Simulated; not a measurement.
# Lattice dynamics of NaCl (Fm-3m), part 2 of 2

How does NaCl (Fm-3m) vibrate, and is this structure a minimum?

DFT PBEsol, scalar-relativistic, plane waves, PAW.

So far. Step 3 (Tight relaxation): The forces vanish by symmetry and the pressure is 0.001 GPa, within the tolerances set. The cell now holds 21.97 Å³/atom. The relaxed cell has a = 5.602 Å (conventional setting).

The database entry behind the starting cell differs from later determinations by our own check (an axis about 0.4 % short against later determinations), so it need not match the best structure at ambient conditions.

## 4. Linear response at the zone centre

The zone centre comes first: it holds the modes that light can see, as far as symmetry allows. No field response is asked.

input.yaml reads:

```yaml
crystal:
  lattice:
    - [0.0, 2.800976428, 2.800976428]
    - [2.800976428, 0.0, 2.800976428]
    - [2.800976428, 2.800976428, 0.0]
  atoms:
    - { symbol: Na, position: [0.0, 0.0, 0.0] }
    - { symbol: Cl, position: [0.5, 0.5, 0.5] }
kpoints:
  mp_grid: { grid: [8, 8, 8] }
hamiltonian:
  xc: pbesol
scf:
  occupations: { method: fixed }
output:
  eigenvalues: true
phonons:
  method: dfpt
```

Run with:

```sh
$ dft run input.yaml --threads 4 --pin off --max-ram 7168MiB --backend cpu --events-out ev --progress --plain --runs-dir out
```

Numbers of over 12 decimals in the logs are rounded to 6 here.

The log of the run:

```text
[...]
Crystal: 2 atoms, lattice volume = 43.950 Å³
Basis set: ecut = 420 eV, 869 PW (Γ), exchange–correlation on 54×54×54 points (8 copies of the dense FFT grid, shifted against one another)
Bands: 12, of which v1, the nominal top of the filled ones, is band 8 counted from 1 (7 counted from 0)
Symmetry: 48 space group operations
k-points: 59 of 512 (irreducible under 8 space group operations, time reversal used)
[...]
SCF iter   1: F=—  HF=-2540.289545 eV  |F-HF|=—  |Δ(HF+E_count)|=         —  Δρ=2.85e-3  dr2=3.84e-3  ethr=1.77e-3  ⟨swp⟩=4.9  Hψ=3591  notcnv=0  defer=97
[...]
SCF iter   8: F=-2540.286662 eV  HF=-2540.286662 eV  |F-HF|=5.55e-11  |Δ(HF+E_count)|=   1.31e-9  Δρ=3.29e-7  dr2=8.44e-11  ethr=1.00e-12  ⟨swp⟩=5.9  Hψ=4254  notcnv=0
SCF 1 converged in 8 iterations: F = -2540.286662 eV  dr2 = 8.44e-11
[...]
DFPT response loops at Γ: preconditioner auto → none (the input reference at scf.mixing.eps_inf says where Resta's filter doesn't serve); β = 0.50; Broyden in place of MSR1
SCF converged after 8 iterations
Free energy (F): -2540.286662 eV
[...]
Internal energy: -2540.286662 eV  (E = F + TS)
E sigma→0 (E₀):  -2540.286662 eV
Fermi energy:    1.203483 eV
[...]
--- Band table (eV; the first three rows and the last of 59) ---
  k-point 0: bands = [... 4 lower, -11.4846, 1.2035, 1.2035, 1.2035, 6.2142, 12.1177, 12.1177, 12.1177]
  k-point 1: bands = [... 4 lower, -11.4340, 0.8109, 1.1601, 1.1601, 6.7262, 11.5801, 12.3139, 12.3139]
  k-point 2: bands = [... 4 lower, -11.3083, 0.0429, 1.0587, 1.0587, 7.7004, 11.0611, 12.4220, 12.4220]
  k-point 58: bands = [... 4 lower, -11.0522, -0.0553, -0.0553, 0.4077, 9.9991, 10.7471, 10.7471, 12.4767]
--- Phonons (Γ-DFPT): 2 representative perturbations + reference, on 59 of 512 k-points (Σ response iterations 6) ---
  k mesh reduced under 8 symmetry operations, with k and −k counted as one. Each operation leaves every solved perturbation unchanged. A smaller set is not used because it would not reduce the number of displacements times k-points to solve
  ASR residual: 3.747e-4 → 0.000e0 eV/Å²; symmetrization residual: 3.830e-6 eV/Å²
  ASR residual per site (eV/Å²): 1.62e-5 3.75e-4
  Γ frequencies (cm⁻¹): 0.00 0.00 0.00 166.37 166.37 166.37
  non-analytic LO–TO correction: not included (Born effective charges unavailable; polar crystals: no LO–TO splitting at Γ)
```

Run time: 1.1 s. Hardware: 4 threads of AMD EPYC 9R45, shared host; peak memory 0.46 GiB; 3.6 s of CPU time.

This step gave:

```
sum-rule residual before enforcement                    : 3.75e-4 eV/Å²
point group                                             : m-3m
highest optical mode at the zone centre (no LO-TO term) : 166.4 cm⁻¹
lowest optical zone-centre mode                         : 166.4 cm⁻¹
```

Without the LO-TO term. Patterns of degenerate modes are one choice out of their space. Modes at Γ, with each element's share of the kinetic energy:

```tsv
mode	frequency (cm⁻¹)	symmetry	Na %	Cl %
1	0.0	acoustic	39	61
2	0.0	acoustic	39	61
3	0.0	acoustic	39	61
4	166.4	T1u	61	39
5	166.4	T1u	61	39
6	166.4	T1u	61	39
```

Displacements in mode 6 (166.4 cm⁻¹), the largest set to 1:
```
Na1  0.00  0.00  1.00
Cl2  0.00  0.00 -0.65
```

Before it was imposed, the acoustic sum rule was missed by 3.7e-4 eV/Å². Small misses are needed for a sound result but don't prove that mesh and cutoff are converged. The lowest optical mode is real, 166 cm⁻¹.

## 5. Phonons on a q mesh

Stability and thermal properties need the whole zone. Linear response on a 4×4×4 q mesh gives force constants as far as a supercell of that size would.

Changes to input.yaml since step 4:

```diff
@@ -18 +18,8 @@
   method: dfpt
+  qmesh: [4, 4, 4]
+  temperatures: { t_max: 1000, t_step: 50 }
+  qpath:
+    path:
+      - [[0.0, 0.0, 0.0], [0.5, 0.0, 0.5], [0.625, 0.25, 0.625]]
+      - [[0.375, 0.375, 0.75], [0.0, 0.0, 0.0], [0.5, 0.5, 0.5], [0.5, 0.25, 0.75], [0.5, 0.0, 0.5]]
+    npoints: 10
```

The log of the run:

```text
[...]
Crystal: 2 atoms, lattice volume = 43.950 Å³
Basis set: ecut = 420 eV, 869 PW (Γ), exchange–correlation on 54×54×54 points (8 copies of the dense FFT grid, shifted against one another)
Bands: 12, of which v1, the nominal top of the filled ones, is band 8 counted from 1 (7 counted from 0)
Symmetry: 48 space group operations
k-points: 29 of 512
[...]
SCF iter   1: F=—  HF=-2540.289534 eV  |F-HF|=—  |Δ(HF+E_count)|=         —  Δρ=2.88e-3  dr2=3.91e-3  ethr=1.77e-3  ⟨swp⟩=4.9  Hψ=1763  notcnv=0  defer=45
[...]
SCF iter   9: F=-2540.286662 eV  HF=-2540.286662 eV  |F-HF|=0.00e0  |Δ(HF+E_count)|=  7.28e-12  Δρ=1.23e-8  dr2=2.83e-14  ethr=1.00e-12  ⟨swp⟩=6.2  Hψ=1718  notcnv=0
SCF 1 converged in 9 iterations: F = -2540.286662 eV  dr2 = 2.83e-14
[...]
k-points: 59 of 512 (irreducible under 8 space group operations, time reversal used)
[...]
SCF iter   7: F=-2540.286662 eV  HF=-2540.286662 eV  |F-HF|=2.91e-11  |Δ(HF+E_count)|=  3.27e-11  Δρ=2.53e-7  dr2=3.58e-11  ethr=1.00e-12  ⟨swp⟩=4.1  Hψ=2303  notcnv=0
SCF 2 converged in 7 iterations: F = -2540.286662 eV  dr2 = 3.58e-11
[...]
NSCF: frozen V_eff on 29 k-points
[...]
SCF converged after 9 iterations
Free energy (F): -2540.286662 eV
[...]
Internal energy: -2540.286662 eV  (E = F + TS)
E sigma→0 (E₀):  -2540.286662 eV
Fermi energy:    1.203472 eV
[...]
--- Band table (eV; the first three rows and the last of 29) ---
  k-point 0: bands = [... 4 lower, -11.4846, 1.2035, 1.2035, 1.2035, 6.2142, 12.1177, 12.1177, 12.1177]
  k-point 1: bands = [... 4 lower, -11.4340, 0.8109, 1.1600, 1.1600, 6.7262, 11.5801, 12.3139, 12.3139]
  k-point 2: bands = [... 4 lower, -11.3083, 0.0429, 1.0587, 1.0587, 7.7004, 11.0611, 12.4220, 12.4220]
  k-point 28: bands = [... 4 lower, -11.0522, -0.0553, -0.0553, 0.4077, 9.9991, 10.7471, 10.7471, 12.4767]
--- Phonons (Γ-DFPT): 2 representative perturbations + reference (Σ response iterations 6) ---
  ASR residual: 3.813e-5 → 0.000e0 eV/Å²; symmetrization residual: 3.826e-6 eV/Å²
  ASR residual per site (eV/Å²): 3.81e-5 3.99e-6
  Γ frequencies (cm⁻¹): 0.00 0.00 0.00 166.37 166.37 166.37
  Unit cell's response to a homogeneous field, on a k mesh of 8×8×8: 1 representative field direction (Σ response iterations 7)
  ε∞ (high-frequency dielectric tensor):
        2.566205    -0.000000    -0.000000
       -0.000000     2.566205    -0.000000
        0.000000     0.000000     2.566205
  ε⁰ (static dielectric tensor): not given — the deck does not say what the cell's rigid motions are, and on a molecule in a box or a wire the rigid rotations would enter the sum over the modes at Γ. For a crystal or a slab, whose only rigid motions are the translations, set phonons.rigid_motions: translations.
  Born effective charges Z* (e; rows j = field, columns β = displacement):
    site 0:
         1.09181    0.00000   -0.00000
        -0.00000    1.09181   -0.00000
        -0.00000   -0.00000    1.09181
    site 1:
        -1.09181   -0.00000    0.00000
         0.00000   -1.09181    0.00000
         0.00000    0.00000   -1.09181
  Z* charge neutrality: 1.820e-5 e pre-enforcement
  k-mesh period / interband length: 31.7 Å / 1.31 Å = 24.15 at k = (0.0000, 0.0000, 0.0000), direct gap 5.011 eV — 14 or more, which is no proof of convergence
  optical modes at Γ without the LO–TO term, one row a degenerate level:
      ω (cm⁻¹)  modes    IR ((D/Å)²/amu)
        166.37      3             5.9161
  optical modes at Γ + LO–TO along q̂ = [1.0000, 0.0000, 0.0000]:
      ω (cm⁻¹)  modes    IR ((D/Å)²/amu)
        166.37      2             3.9440
        254.90      1             1.9720
  optical modes at Γ + LO–TO along q̂ = [0.0000, 1.0000, 0.0000]:
      ω (cm⁻¹)  modes    IR ((D/Å)²/amu)
        166.37      2             3.9440
        254.90      1             1.9720
  optical modes at Γ + LO–TO along q̂ = [0.0000, 0.0000, 1.0000]:
      ω (cm⁻¹)  modes    IR ((D/Å)²/amu)
        166.37      2             3.9440
        254.90      1             1.9720
--- Phonons (arbitrary-q DFPT): 8 irreducible q on the 4×4×4 mesh ---
  q = [0.0000, 0.0000, 0.0000] (star 1, of the zone-centre solve; hermiticity 5.39e-6, symmetrization 2.76e-12): -0.00 0.00 0.00 166.37 166.37 166.37
  q = [0.0000, 0.0000, 0.2500] (star 8, 2 solved perturbations on 288 of 512 k-point pairs; hermiticity 4.51e-6, symmetrization 1.95e-12): 70.71 70.71 106.99 157.59 157.59 242.83
[...]
q = [0.0000, 0.2500, 0.2500] (star 6, 4 solved perturbations in 528 linear systems a pass and spin channel, the states on 164 of 512 k-point pairs; hermiticity 1.62e-6, symmetrization 3.36e-13): 59.99 59.99 132.19 170.60 170.60 204.45
[...]
sum rule: each row above includes the acoustic sum rule's correction from the zone centre's row sums; it moved no ω² by more than (0.67 cm⁻¹)²
  mesh force constants: q→R imaginary residual 3.81e-18; ASR residual 3.813e-5 → 0.000e0 eV/Å²; symmetrization residual 2.220e-15 eV/Å²
  interpolated dispersion: 63 rows × 6 modes
  density of states and harmonic sums: on the 20×20×20 q-mesh, interpolated from the force constants of a 4×4×4 supercell (with the dipole–dipole term)
  largest difference from the sums on the solved wave vectors: F 1.24e-2 eV, S 1.64e-5 and C_V 4.00e-6 eV/K
  zero-point energy: 0.052931 eV/cell   skipped modes (ω ≤ 0): 3   left out of the sums: 6.25e-5 of the cell's modes: C_V's classical limit lies that fraction below 3 k_B per atom; for a crystal, a wire or a layer, F and S can be off by more, and a phonons.interpolated_qmesh denser along its periods is the remedy for the sampling
```

Elapsed: 23 s, on 4 threads; peak memory 0.91 GiB; 87 s of CPU time.

Numbers from this step:

```yaml
sum_rule_residual_before_enforcement: 3.81e-5 eV/Å²
lowest_frequency_on_the_path: 0 cm⁻¹
highest_frequency_on_the_path_or_at_a_solved_wavevector: 254.9 cm⁻¹
mean_frequency: 142.3 cm⁻¹
debye_temperature_second_moment: 276 K
logarithmic_mean_frequency: 135 cm⁻¹
lowest_mode_on_the_q_mesh_acoustic_modes_at_gamma_apart: 59.99 cm⁻¹
zero_point_energy_per_atom: 26.47 meV
heat_capacity_at_300_k: 23.92 J/(mol atoms K)
vibrational_entropy_at_300_k: 36.30 J/(mol atoms K)
```

Frequencies (cm⁻¹) solved at each irreducible wavevector; negative means imaginary. Frequencies by wavevector, by row:

```tsv
q in reciprocal lattice units	star	mode 1	mode 2	mode 3	mode 4	mode 5	mode 6
0 0 0	1	0	0	0	166.4	166.4	166.4
0 0 0.25	8	70.7	70.7	107	157.6	157.6	242.8
0 0 -0.5	4	115.1	115.1	136.6	136.6	171.2	216.3
0 0.25 0.25	6	60	60	132.2	170.6	170.6	204.4
0 0.25 -0.5	24	93.6	120.7	135	160.7	173	189.6
0 0.25 -0.25	12	93.7	114.8	136.5	149.9	175.4	201.7
0 -0.5 -0.5	3	81.2	81.2	135.7	174.7	174.7	185.5
0.25 -0.5 -0.25	6	114.5	114.5	135	155.4	180.1	180.1
```

Interpolated from a 4×4×4 q mesh, with the LO-TO term (at Γ the limit along the path; where Γ stands inside the path, tables give the limit on arrival). Phonon branches along the path, in cm⁻¹:

```tsv
point	branch 1	branch 2	branch 3	branch 4	branch 5	branch 6
Γ	0	0	0	166	166	255
halfway	60	60	132	171	171	204
X	81	81	136	175	175	186
halfway	86	97	133	172	176	185
U	98	126	129	162	178	182
jump to K	98	126	129	162	178	182
halfway	72	93	125	145	173	225
Γ	0	0	0	166	166	255
halfway	71	71	107	158	158	243
L	115	115	137	137	171	216
halfway	111	118	141	153	174	191
W	114	114	135	155	180	180
halfway	93	106	131	169	176	184
X	81	81	136	175	175	186
```

The phonon branches as a text plot (rows in cm⁻¹):

```
    250 |***                      **********
    239 |   *                    *          **
    228 |                       *             **
    218 |    **                                 ***
    207 |      *               *                   **
    196 |                    **                      *
    186 |       *   ******* *                         **   ******
    175 |    ***********************             ****************
    165 |****    *      ***         ********    *           **
    154 |       * **       ****  ***        ****      ******
    143 |           *      **  **             ***  ******
    133 |      *     ******  **                  **      *** ****
    122 |                ***    *            *      ****   **
    112 |    **         *   ****            *   ************ *
    101 |              *  ** **  *             *            ***
     90 |   *          ***     **          *  *               **
     80 |         *****          ***         *                 **
     69 |       **              *         * *
     58 |  *   *                 ****      *
     48 |    **                   **     **
     37 |   *                       *
     27 | **                        **  **
     16 | *                          *  *
      5 |*                            **
         Γ           X  U|K            Γ         L        W     X
```

The phonon density of states has structure finer than the step of the table below, so its rows give means over 5 cm⁻¹, whole bins alone (the curve runs from 1 to 255 cm⁻¹). Peaks (cm⁻¹: height): 109.0: 0.0533, 117.0: 0.0598, 137.0: 0.0875, 171.0: 0.0953, 177.0: 0.0865.

Tetrahedra on a 20×20×20 mesh, mean over bins of 2 cm-1. Interpolated from a 4×4×4 q mesh. The phonon density of states by wavenumber; means over each step:

wavenumber (cm⁻¹), phonon density of states (1/cm⁻¹/cell) and a bar:
```
        5     0.0000 
       10     0.0001 
       15     0.0004 
       20     0.0007 
       25     0.0011 
       30     0.0017 #
       35     0.0023 #
       40     0.0032 #
       45     0.0042 #
       50     0.0054 ##
       55     0.0070 ##
       60     0.0088 ###
       65     0.0110 ####
       70     0.0139 #####
       75     0.0177 ######
       80     0.0242 #########
       85     0.0300 ###########
       90     0.0321 ###########
       95     0.0341 ############
      100     0.0365 #############
      105     0.0403 ##############
      110     0.0450 ################
      115     0.0435 ###############
      120     0.0462 ################
      125     0.0220 ########
      130     0.0280 ##########
      135     0.0630 ######################
      140     0.0557 ####################
      145     0.0317 ###########
      150     0.0377 #############
      155     0.0488 #################
      160     0.0585 #####################
      165     0.0630 ######################
      170     0.0847 ##############################
      175     0.0756 ###########################
      180     0.0687 ########################
      185     0.0289 ##########
      190     0.0150 #####
      195     0.0136 #####
      200     0.0130 #####
      205     0.0127 ####
      210     0.0125 ####
      215     0.0121 ####
      220     0.0100 ####
      225     0.0086 ###
      230     0.0075 ###
      235     0.0065 ##
      240     0.0054 ##
      245     0.0043 ##
      250     0.0028 #
```

The partial phonon density of states has structure finer than the step of the table below, so its rows give means over 10 cm⁻¹, whole bins alone (the curve runs from -10 to 272 cm⁻¹). Peaks (cm⁻¹: height): Cl 117.6: 0.0355, 137.1: 0.0311, 170.8: 0.0403; Na 137.1: 0.0389, 177.9: 0.0461.

Phonopy on the run's constants, 17x17x17 mesh, Gaussian sigma 2.0 cm-1. Interpolated from a 4×4×4 q mesh. The partial phonon density of states by wavenumber; means over each step; values in 1/cm⁻¹/cell:

```tsv
wavenumber (cm⁻¹)	Cl	Na
0	3.7e-5	2.4e-5
10	5.5e-5	3.6e-5
20	4.4e-4	2.8e-4
30	0.00121	7.7e-4
40	0.00183	0.00116
50	0.00343	0.00217
60	0.00543	0.00346
70	0.00859	0.00561
80	0.0142	0.00962
90	0.0197	0.0128
100	0.0229	0.0133
110	0.0300	0.0130
120	0.0285	0.0112
130	0.0185	0.0157
140	0.0244	0.0284
150	0.0181	0.0207
160	0.0249	0.0318
170	0.0361	0.0410
180	0.0253	0.0375
190	0.00351	0.0131
200	0.00239	0.0104
210	0.00249	0.00972
220	0.00262	0.00765
230	0.00237	0.00513
240	0.00193	0.00355
250	0.00105	0.00174
260	4.7e-5	7.4e-5
```

Second derivatives of the energy by pair, one row for each kind of neighbour of each atom listed. Each entry sums the pair over the periodic images of the supercell that the q mesh stands for, and in a polar crystal it holds the long-range dipole part too. Force constants by pair, by row:

```tsv
atom	neighbour	distance (Å)	third of the trace (eV/Å²)	along the pair's line (eV/Å²)
Na1	itself	0	2.087	–
Na1	Cl	2.801	-0.32	-0.6081
Na1	Na	3.961	0.0012	-0.2361
Na1	Cl	4.851	-0.0031	0.1001
Na1	Na	5.602	-0.0488	-0.1478
Na1	Cl	6.263	0.0114	0.0684
Na1	Na	6.861	-0.0063	-0.044
Cl2	itself	0	2.503	–
Cl2	Na	2.801	-0.32	-0.6081
Cl2	Cl	3.961	-0.0522	-0.3222
Cl2	Na	4.851	-0.0031	0.1001
Cl2	Cl	5.602	-0.0044	-0.0648
Cl2	Na	6.263	0.0114	0.0684
Cl2	Cl	6.861	-0.0082	-0.045
```

Harmonic thermodynamic functions per atom, from the density of states. Interpolated from a 4×4×4 q mesh. Thermodynamic functions, by row:

```tsv
T (K)	F_vib (meV/atom)	S (J/mol-atom/K)	C_V (J/mol-atom/K)
0	26.47	0	0
50	25.98	3.46	8.165
100	21.86	12.53	17.66
200	0.91	26.82	22.73
300	-32.09	36.3	23.92
400	-73.48	43.26	24.36
500	-121.2	48.72	24.57
600	-174.1	53.2	24.68
700	-231.3	57.02	24.75
800	-292.1	60.32	24.79
900	-356.2	63.25	24.82
1000	-423.1	65.86	24.85
```

Harmonic mean-square displacement, third of the trace. Interpolated from a 4×4×4 q mesh. Mean square displacements, by row:

```tsv
T (K)	Na1 U_eq (Å²)	Cl2 U_eq (Å²)
0	0.00541	0.00404
100	0.00841	0.00688
300	0.02094	0.01779
600	0.04101	0.03502
```

Symmetry leaves 8 wavevectors to solve. The lowest mode among them, the acoustic zeros apart, lies at q = (0, 0.25, 0.25) and is real, 60.0 cm⁻¹.

## 6. What came out

| Item | Value |
| --- | --- |
| space group after relaxation (within 0.01 Å) | Fm-3m |
| volume per atom | 22.0 Å³ |
| gap on the k-mesh | 5.01 eV |
| highest optical mode at the zone centre (no LO-TO term) | 166 cm⁻¹ |
| lowest optical zone-centre mode | 166 cm⁻¹ |
| lowest mode on the q mesh (acoustic modes at Γ apart) | 60.0 cm⁻¹ |
| highest frequency on the path or at a solved wavevector | 255 cm⁻¹ |
| zero-point energy per atom | 26.5 meV |
| heat capacity at 300 K | 23.9 J/(mol atoms K) |
| vibrational entropy at 300 K | 36.3 J/(mol atoms K) |
| Debye temperature (second moment) | 276 K |
| imaginary modes on the 4×4×4 q mesh | none |

**Reading.** The structure is a minimum as far as tested: no mode is imaginary at the 8 irreducible wavevectors of the 4×4×4 mesh, and the softest away from the acoustic zeros lies at 60 cm⁻¹. Without the field, the optical modes at Γ form one degenerate level at 166 cm⁻¹. These are harmonic frequencies at zero temperature: anharmonic shifts, linewidths and thermal expansion are left out.

[Logs are printed without paths, hosts, clocks, repeated set-up lines and the standing remarks that a program may print on its own settings, such as how far it seeks lower states.]

[Hosts, paths, dates, database ids (printed as entryN), source tags and the programs' standing remarks are cut or masked in the printed files.]
